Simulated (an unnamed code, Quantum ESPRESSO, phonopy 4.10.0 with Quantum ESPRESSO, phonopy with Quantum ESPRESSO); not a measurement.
# KBr (Fm-3m): converging finite-displacement phonons, part 2 of 2

Which setting is enough for the force constants of KBr (Fm-3m)?

Quantum ESPRESSO 7.5; DFT PBE, scalar-relativistic, plane waves, SSSP efficiency pseudopotentials (first level; the others are named where they enter).

So far, highest optical zone-centre mode (no LO-TO term) (cm⁻¹): step 5 (from forces to phonons, shift 0.02 Å) 101; step 7 (displacement 0.001 Å) 101.

### 10. From forces to phonons, shift 0.005 Å

Contents of phonons.py:

```python
import numpy as np
import phonopy

ph = phonopy.load('phonopy_disp.yaml', produce_fc=False, is_nac=False)
f = np.load('forces.npy')
ph.forces = f - f.mean(axis=1, keepdims=True)
ph.produce_force_constants()
ph.symmetrize_force_constants()
ph.run_qpoints([[0, 0, 0]])
print('THz', np.round(ph.qpoints.frequencies[0], 3))
ph.set_irreps([0, 0, 0], degeneracy_tolerance=0.05)
ph.show_irreps()
```

The run is started by

```bash
$ python phonons.py
```

What it wrote:

```text
THz [-0.   -0.    0.    3.02  3.02  3.02]

-------------------------------
  Irreducible representations
-------------------------------
q-point: [0. 0. 0.]
Point group: m-3m
Point group at q-point: m-3m

Original rotation matrices:

     1         2         3         4         5         6
 --------  --------  --------  --------  --------  --------
  1  0  0  -1  0  0   1  1  1  -1 -1 -1   0  1  0   0 -1  0
  0  1  0   0 -1  0   0  0 -1   0  0  1   1  0  0  -1  0  0
  0  0  1   0  0 -1  -1  0  0   1  0  0  -1 -1 -1   1  1  1

     7         8         9        10        11        12
 --------  --------  --------  --------  --------  --------
[...]
13        14        15        16        17        18
 --------  --------  --------  --------  --------  --------
[...]
37        38        39        40        41        42
[...]
43        44        45        46        47        48
[...]
Transformation matrix:

-0.500  0.000 -0.500
 0.000  0.500  0.500
 0.500  0.500  0.000

Rotation matrices after transformation matrix:

[...]
C4        S4       C4^2       sgh       C2        sgd
[...]
C4^2       sgh       C2        sgd       C3        S6
[...]
C2        sgd       C3        S6        C4        S4
[...]
C3        S6        C2        sgd       C3        S6
[...]
C4        S4        C3        S6        C4        S4
[...]
C3        S6        C2        sgd       C3        S6
 --------  --------  --------  --------  --------  --------
[...]
C2        sgd       C3        S6        C4        S4
 --------  --------  --------  --------  --------  --------
[...]
0  0 -1   0  0  1   0  0 -1   0  0  1   0  0 -1   0  0  1
  0 -1  0   0  1  0  -1  0  0   1  0  0   0  1  0   0 -1  0

Character table:

  1 (  -0.000): T1u
    ( 3,   0.0) ( 3, 180.0) ( 1,   0.0) ( 1, 180.0) ( 1, 180.0) ( 1,   0.0)
    ( 1,   0.0) ( 1, 180.0) ( 1, 180.0) ( 1,   0.0) ( 1, 180.0) ( 1,   0.0)
    ( 1, 180.0) ( 1,   0.0) ( 1, 180.0) ( 1,   0.0) ( 0,   0.0) ( 0,   0.0)
[...]
4 (   3.020): T1u
[...]
( 0,   0.0) ( 0,   0.0) ( 1, 180.0) ( 1,   0.0) ( 0,   0.0) ( 0,   0.0)
    ( 1, 180.0) ( 1,   0.0) ( 0,   0.0) ( 0,   0.0) ( 1,   0.0) ( 1, 180.0)
```

The highest optical mode goes from 100.8 cm⁻¹ in the first run to 100.7 cm⁻¹ in the same cell.

### 11. The two compared: Quantum ESPRESSO PBE SSSP efficiency 45 (own cell), shift 0.02 A and Quantum ESPRESSO PBE SSSP efficiency 45, shift 0.005 A

Modes are paired by rank here, not by symmetry.

Numbers from this step:

```
root-mean-square difference : 0.03 cm⁻¹
largest difference          : 0.03 cm⁻¹
```

Mode numbers are those of the first run; the acoustic modes at Γ are left out. Frequencies side by side, by row:

| q (reciprocal lattice) | mode | Quantum ESPRESSO PBE SSSP efficiency 45 (own cell), shift 0.02 A (cm⁻¹) | Quantum ESPRESSO PBE SSSP efficiency 45, shift 0.005 A (cm⁻¹) |
| --- | --- | --- | --- |
| 0 0 0 | 4 | 100.8 | 100.7 |
| 0 0 0 | 5 | 100.8 | 100.7 |
| 0 0 0 | 6 | 100.8 | 100.7 |

The largest difference on the solved modes is 0.03 cm⁻¹, 0.030 % of the first level's highest frequency.

### 12. Forces on displaced atoms, shift 0.05 Å

Contents of forces.py:

```python
import os
import numpy as np
from ase.io import read, write
from ase.calculators.espresso import Espresso, EspressoProfile
from glob import glob

def calculator(label):
    return Espresso(profile=EspressoProfile(command='mpirun -n 2 pw.x -nk 2', pseudo_dir=os.path.abspath('pseudo')), directory=label,
                    pseudopotentials={'K': 'K.upf', 'Br': 'Br.upf'}, kpts=(6, 6, 6),
                    input_data=dict(ecutwfc=45.0, ecutrho=360.0, occupations='smearing', smearing='gaussian', degauss=0.002, conv_thr=1e-10,
                                    mixing_beta=0.7, electron_maxstep=200, tprnfor=True, tstress=False))

forces = []
for name in sorted(glob('POSCAR-*')):
    atoms = read(name, format='vasp')
    atoms.calc = calculator(name.replace('POSCAR', 'disp'))
    forces.append(atoms.get_forces())
    print(name, 'energy', round(atoms.get_potential_energy(), 6), 'eV  largest force', round(float(abs(forces[-1]).max()), 5), 'eV/A', flush=True)
np.save('forces.npy', np.array(forces))
```

Contents of POSCAR:

```
K  Br
 1.0000000000000000
    -3.3506629999999982    0.0000000000000000    3.3506629999999986
     0.0000000000000000    3.3506629999999991    3.3506629999999986
    -3.3506629999999986    3.3506629999999991    0.0000000000000000
 K   Br 
   1   1
Direct
  0.0000000000000000  0.0000000000000000 -0.0000000000000000
  0.5000000000000000  0.5000000000000000  0.5000000000000000
```

Contents of displace.py:

```python
import phonopy
from phonopy.interface.calculator import read_crystal_structure, write_supercells_with_displacements

cell, info = read_crystal_structure('POSCAR', interface_mode='vasp')
ph = phonopy.Phonopy(cell, supercell_matrix=[1, 1, 1], primitive_matrix='P')
ph.generate_displacements(distance=0.05)
write_supercells_with_displacements('vasp', ph.supercell, ph.supercells_with_displacements)
ph.save('phonopy_disp.yaml')
print(len(ph.supercells_with_displacements), 'displaced supercells of', len(ph.supercell), 'atoms')
```

The run is started by

```bash
$ python displace.py
$ python forces.py
```

What it wrote:

```text
POSCAR-001 energy -2178.505299 eV  largest force 0.03472 eV/A
POSCAR-002 energy -2178.505299 eV  largest force 0.03474 eV/A
```

The largest force component is 0.035 eV/Å.

### 13. From forces to phonons, shift 0.05 Å

phonons.py is that of step 10.

The run is started by

```bash
$ python phonons.py
```

What it wrote:

```text
THz [0.    0.    0.    3.024 3.024 3.024]

-------------------------------
  Irreducible representations
-------------------------------
q-point: [0. 0. 0.]
Point group: m-3m
Point group at q-point: m-3m

Original rotation matrices:

     1         2         3         4         5         6
 --------  --------  --------  --------  --------  --------
  1  0  0  -1  0  0   1  1  1  -1 -1 -1   0  1  0   0 -1  0
  0  1  0   0 -1  0   0  0 -1   0  0  1   1  0  0  -1  0  0
  0  0  1   0  0 -1  -1  0  0   1  0  0  -1 -1 -1   1  1  1

     7         8         9        10        11        12
 --------  --------  --------  --------  --------  --------
[...]
13        14        15        16        17        18
 --------  --------  --------  --------  --------  --------
[...]
37        38        39        40        41        42
[...]
43        44        45        46        47        48
[...]
Transformation matrix:

-0.500  0.000 -0.500
 0.000  0.500  0.500
 0.500  0.500  0.000

Rotation matrices after transformation matrix:

[...]
C4        S4       C4^2       sgh       C2        sgd
[...]
C4^2       sgh       C2        sgd       C3        S6
[...]
C2        sgd       C3        S6        C4        S4
[...]
C3        S6        C2        sgd       C3        S6
[...]
C4        S4        C3        S6        C4        S4
[...]
C3        S6        C2        sgd       C3        S6
 --------  --------  --------  --------  --------  --------
[...]
C2        sgd       C3        S6        C4        S4
 --------  --------  --------  --------  --------  --------
[...]
0  0 -1   0  0  1   0  0 -1   0  0  1   0  0 -1   0  0  1
  0 -1  0   0  1  0  -1  0  0   1  0  0   0  1  0   0 -1  0

Character table:

  1 (  -0.000): T1u
    ( 3,   0.0) ( 3, 180.0) ( 1,   0.0) ( 1, 180.0) ( 1, 180.0) ( 1,   0.0)
    ( 1,   0.0) ( 1, 180.0) ( 1, 180.0) ( 1,   0.0) ( 1, 180.0) ( 1,   0.0)
    ( 1, 180.0) ( 1,   0.0) ( 1, 180.0) ( 1,   0.0) ( 0,   0.0) ( 0,   0.0)
[...]
4 (   3.024): T1u
[...]
( 0,   0.0) ( 0,   0.0) ( 1, 180.0) ( 1,   0.0) ( 0,   0.0) ( 0,   0.0)
    ( 1, 180.0) ( 1,   0.0) ( 0,   0.0) ( 0,   0.0) ( 1,   0.0) ( 1, 180.0)
```

The highest optical mode goes from 100.8 cm⁻¹ in the first run to 100.9 cm⁻¹ in the same cell.

### 14. Side by side: Quantum ESPRESSO PBE SSSP efficiency 45 (own cell), shift 0.02 A and Quantum ESPRESSO PBE SSSP efficiency 45, shift 0.05 A

Modes are paired by rank here, not by symmetry.

Numbers from this step:

```
root-mean-square difference : 0.1 cm⁻¹
largest difference          : 0.1 cm⁻¹
```

Mode numbers are those of the first run; the acoustic modes at Γ are left out. Frequencies side by side, by row:

| q (reciprocal lattice) | mode | Quantum ESPRESSO PBE SSSP efficiency 45 (own cell), shift 0.02 A (cm⁻¹) | Quantum ESPRESSO PBE SSSP efficiency 45, shift 0.05 A (cm⁻¹) |
| --- | --- | --- | --- |
| 0 0 0 | 4 | 100.8 | 100.9 |
| 0 0 0 | 5 | 100.8 | 100.9 |
| 0 0 0 | 6 | 100.8 | 100.9 |

The largest difference on the solved modes is 0.10 cm⁻¹, 0.099 % of the first level's highest frequency.

### 15. Displaced cells, shift 0.1 Å

forces.py is that of step 12.

POSCAR is that of step 12.

displace.py: that of step 12 with these lines changed.

```diff
@@ -5,3 +5,3 @@
 ph = phonopy.Phonopy(cell, supercell_matrix=[1, 1, 1], primitive_matrix='P')
-ph.generate_displacements(distance=0.05)
+ph.generate_displacements(distance=0.1)
 write_supercells_with_displacements('vasp', ph.supercell, ph.supercells_with_displacements)
```

The run is started by

```bash
$ python displace.py
$ python forces.py
```

What it wrote:

```text
POSCAR-001 energy -2178.501602 eV  largest force 0.06993 eV/A
POSCAR-002 energy -2178.501602 eV  largest force 0.06995 eV/A
```

The largest force component is 0.070 eV/Å.

### 16. Force constants by phonopy, shift 0.1 Å

phonons.py is that of step 13.

The run is started by

```bash
$ python phonons.py
```

What it wrote:

```text
THz [-0.     0.     0.     3.034  3.034  3.034]

-------------------------------
  Irreducible representations
-------------------------------
q-point: [0. 0. 0.]
Point group: m-3m
Point group at q-point: m-3m

Original rotation matrices:

     1         2         3         4         5         6
 --------  --------  --------  --------  --------  --------
  1  0  0  -1  0  0   1  1  1  -1 -1 -1   0  1  0   0 -1  0
  0  1  0   0 -1  0   0  0 -1   0  0  1   1  0  0  -1  0  0
  0  0  1   0  0 -1  -1  0  0   1  0  0  -1 -1 -1   1  1  1

     7         8         9        10        11        12
 --------  --------  --------  --------  --------  --------
[...]
13        14        15        16        17        18
 --------  --------  --------  --------  --------  --------
[...]
37        38        39        40        41        42
[...]
43        44        45        46        47        48
[...]
Transformation matrix:

-0.500  0.000 -0.500
 0.000  0.500  0.500
 0.500  0.500  0.000

[...]
C4        S4       C4^2       sgh       C2        sgd
[...]
C4^2       sgh       C2        sgd       C3        S6
[...]
C2        sgd       C3        S6        C4        S4
[...]
C3        S6        C2        sgd       C3        S6
[...]
C4        S4        C3        S6        C4        S4
[...]
C3        S6        C2        sgd       C3        S6
 --------  --------  --------  --------  --------  --------
[...]
C2        sgd       C3        S6        C4        S4
 --------  --------  --------  --------  --------  --------
[...]
0  0 -1   0  0  1   0  0 -1   0  0  1   0  0 -1   0  0  1
  0 -1  0   0  1  0  -1  0  0   1  0  0   0  1  0   0 -1  0

Character table:

  1 (  -0.000): T1u
    ( 3,   0.0) ( 3, 180.0) ( 1,   0.0) ( 1, 180.0) ( 1, 180.0) ( 1,   0.0)
    ( 1,   0.0) ( 1, 180.0) ( 1, 180.0) ( 1,   0.0) ( 1, 180.0) ( 1,   0.0)
    ( 1, 180.0) ( 1,   0.0) ( 1, 180.0) ( 1,   0.0) ( 0,   0.0) ( 0,   0.0)
[...]
4 (   3.034): T1u
[...]
( 0,   0.0) ( 0,   0.0) ( 1, 180.0) ( 1,   0.0) ( 0,   0.0) ( 0,   0.0)
    ( 1, 180.0) ( 1,   0.0) ( 0,   0.0) ( 0,   0.0) ( 1,   0.0) ( 1, 180.0)
```

The highest optical mode goes from 100.8 cm⁻¹ in the first run to 101.2 cm⁻¹ in the same cell.

### 17. The two compared: Quantum ESPRESSO PBE SSSP efficiency 45 (own cell), shift 0.02 A and Quantum ESPRESSO PBE SSSP efficiency 45, shift 0.1 A

Modes are paired by rank here, not by symmetry.

Worked out from the results:

| Quantity | Value |
| --- | --- |
| root-mean-square difference | 0.45 cm⁻¹ |
| largest difference | 0.45 cm⁻¹ |

Mode numbers are those of the first run; the acoustic modes at Γ are left out. Frequencies side by side, by row:

| q (reciprocal lattice) | mode | Quantum ESPRESSO PBE SSSP efficiency 45 (own cell), shift 0.02 A (cm⁻¹) | Quantum ESPRESSO PBE SSSP efficiency 45, shift 0.1 A (cm⁻¹) |
| --- | --- | --- | --- |
| 0 0 0 | 4 | 100.8 | 101.2 |
| 0 0 0 | 5 | 100.8 | 101.2 |
| 0 0 0 | 6 | 100.8 | 101.2 |

The largest difference on the solved modes is 0.45 cm⁻¹, 0.45 % of the first level's highest frequency.

### 18. Forces on displaced atoms, shift 0.2 Å

forces.py is that of step 15.

POSCAR is that of step 15.

displace.py: that of step 15 with these lines changed.

```diff
@@ -5,3 +5,3 @@
 ph = phonopy.Phonopy(cell, supercell_matrix=[1, 1, 1], primitive_matrix='P')
-ph.generate_displacements(distance=0.1)
+ph.generate_displacements(distance=0.2)
 write_supercells_with_displacements('vasp', ph.supercell, ph.supercells_with_displacements)
```

The run is started by

```bash
$ python displace.py
$ python forces.py
```

What it wrote:

```text
POSCAR-001 energy -2178.486585 eV  largest force 0.1433 eV/A
POSCAR-002 energy -2178.486585 eV  largest force 0.14327 eV/A
```

The largest force component is 0.14 eV/Å.

### 19. From forces to phonons, shift 0.2 Å

phonons.py is that of step 16.

The run is started by

```bash
$ python phonons.py
```

What it wrote:

```text
THz [0.    0.    0.    3.071 3.071 3.071]

-------------------------------
  Irreducible representations
-------------------------------
q-point: [0. 0. 0.]
Point group: m-3m
Point group at q-point: m-3m

Original rotation matrices:

     1         2         3         4         5         6
 --------  --------  --------  --------  --------  --------
  1  0  0  -1  0  0   1  1  1  -1 -1 -1   0  1  0   0 -1  0
  0  1  0   0 -1  0   0  0 -1   0  0  1   1  0  0  -1  0  0
  0  0  1   0  0 -1  -1  0  0   1  0  0  -1 -1 -1   1  1  1

     7         8         9        10        11        12
 --------  --------  --------  --------  --------  --------
[...]
13        14        15        16        17        18
 --------  --------  --------  --------  --------  --------
[...]
37        38        39        40        41        42
[...]
43        44        45        46        47        48
[...]
Transformation matrix:

-0.500  0.000 -0.500
 0.000  0.500  0.500
 0.500  0.500  0.000

Rotation matrices after transformation matrix:

[...]
C4        S4       C4^2       sgh       C2        sgd
[...]
C4^2       sgh       C2        sgd       C3        S6
[...]
C2        sgd       C3        S6        C4        S4
[...]
C3        S6        C2        sgd       C3        S6
[...]
C4        S4        C3        S6        C4        S4
[...]
C3        S6        C2        sgd       C3        S6
 --------  --------  --------  --------  --------  --------
[...]
C2        sgd       C3        S6        C4        S4
 --------  --------  --------  --------  --------  --------
[...]
0  0 -1   0  0  1   0  0 -1   0  0  1   0  0 -1   0  0  1
  0 -1  0   0  1  0  -1  0  0   1  0  0   0  1  0   0 -1  0

Character table:

  1 (   0.000): T1u
    ( 3,   0.0) ( 3, 180.0) ( 1,   0.0) ( 1, 180.0) ( 1, 180.0) ( 1,   0.0)
    ( 1,   0.0) ( 1, 180.0) ( 1, 180.0) ( 1,   0.0) ( 1, 180.0) ( 1,   0.0)
    ( 1, 180.0) ( 1,   0.0) ( 1, 180.0) ( 1,   0.0) ( 0,   0.0) ( 0,   0.0)
[...]
4 (   3.071): T1u
[...]
( 0,   0.0) ( 0,   0.0) ( 1, 180.0) ( 1,   0.0) ( 0,   0.0) ( 0,   0.0)
    ( 1, 180.0) ( 1,   0.0) ( 0,   0.0) ( 0,   0.0) ( 1,   0.0) ( 1, 180.0)
```

The highest optical mode goes from 100.8 cm⁻¹ in the first run to 102.4 cm⁻¹ in the same cell.

### 20. Side by side: Quantum ESPRESSO PBE SSSP efficiency 45 (own cell), shift 0.02 A and Quantum ESPRESSO PBE SSSP efficiency 45, shift 0.2 A

Modes are paired by rank here, not by symmetry.

Worked out from the results:

```
root-mean-square difference : 1.67 cm⁻¹
largest difference          : 1.67 cm⁻¹
```

Mode numbers are those of the first run; the acoustic modes at Γ are left out. Frequencies side by side, by row:

| q (reciprocal lattice) | mode | Quantum ESPRESSO PBE SSSP efficiency 45 (own cell), shift 0.02 A (cm⁻¹) | Quantum ESPRESSO PBE SSSP efficiency 45, shift 0.2 A (cm⁻¹) |
| --- | --- | --- | --- |
| 0 0 0 | 4 | 100.8 | 102.4 |
| 0 0 0 | 5 | 100.8 | 102.4 |
| 0 0 0 | 6 | 100.8 | 102.4 |

The largest difference on the solved modes is 1.67 cm⁻¹, 1.7 % of the first level's highest frequency.

### 21. The ladder

Results are set side by side.

Optical modes at the zone centre, no LO-TO term. Levels:

| level | volume (Å³/atom) | highest (cm⁻¹) | median (cm⁻¹) | lowest optical (cm⁻¹) | imaginary modes |
| --- | --- | --- | --- | --- | --- |
| Quantum ESPRESSO PBE SSSP efficiency 45 (own cell), shift 0.02 A | 37.62 | 100.8 | 100.8 | 100.8 | 0 |
| Quantum ESPRESSO PBE SSSP efficiency 45, shift 0.001 A | 37.62 | 100.7 | 100.7 | 100.7 | 0 |
| Quantum ESPRESSO PBE SSSP efficiency 45, shift 0.005 A | 37.62 | 100.7 | 100.7 | 100.7 | 0 |
| Quantum ESPRESSO PBE SSSP efficiency 45, shift 0.05 A | 37.62 | 100.9 | 100.9 | 100.9 | 0 |
| Quantum ESPRESSO PBE SSSP efficiency 45, shift 0.1 A | 37.62 | 101.2 | 101.2 | 101.2 | 0 |
| Quantum ESPRESSO PBE SSSP efficiency 45, shift 0.2 A | 37.62 | 102.4 | 102.4 | 102.4 | 0 |

The highest mode spans 100.7 to 102.4 cm⁻¹ over the rows.

### 22. Outcome

```json
{"space group after relaxation": "Fm-3m", "highest and lowest optical mode, Quantum ESPRESSO PBE SSSP efficiency 45 (own cell), shift 0.02 A": "101 and 101 cm⁻¹", "highest and lowest optical mode, Quantum ESPRESSO PBE SSSP efficiency 45, shift 0.001 A": "101 and 101 cm⁻¹", "highest and lowest optical mode, Quantum ESPRESSO PBE SSSP efficiency 45, shift 0.005 A": "101 and 101 cm⁻¹", "highest and lowest optical mode, Quantum ESPRESSO PBE SSSP efficiency 45, shift 0.05 A": "101 and 101 cm⁻¹", "highest and lowest optical mode, Quantum ESPRESSO PBE SSSP efficiency 45, shift 0.1 A": "101 and 101 cm⁻¹", "highest and lowest optical mode, Quantum ESPRESSO PBE SSSP efficiency 45, shift 0.2 A": "102 and 102 cm⁻¹", "highest optical zone-centre mode (no LO-TO term) (first level)": "100.8 cm⁻¹"}
```

**Reading.** Of the settings tried, shift 0.001 Å, shift 0.005 Å, shift 0.05 Å and shift 0.1 Å hold all modes within 1 cm⁻¹ of the first run, whose highest mode lies at 101 cm⁻¹. With Quantum ESPRESSO PBE the optical modes of KBr at the zone centre lie at 101 cm⁻¹, so it is stable at Γ. Without the LO-TO term the highest polar mode is the transverse one. The rows at large shifts hold anharmonic terms. No row of the table has an imaginary mode at the zone centre; other wavevectors were not solved. Against the first run, shift 0.005 Å comes nearest (0.0 cm⁻¹ at most) and shift 0.2 Å is farthest (1.7 cm⁻¹). The first run is the reference of this series, not a converged limit; all members share its relaxed cell. Only the limit of small shifts gives harmonic frequencies; anharmonic terms grow as the square of the shift, soonest in soft modes. Linewidths and thermal expansion are left out.

[Host names and launcher messages were left out of these logs when they were recorded.]

[Logs are printed without paths, hosts, clocks, repeated set-up lines and the standing remarks that a program may print on its own settings, such as how far it seeks lower states.]

[Hosts, paths, dates, database ids (printed as entryN), source tags and the programs' standing remarks are cut or masked in the printed files.]
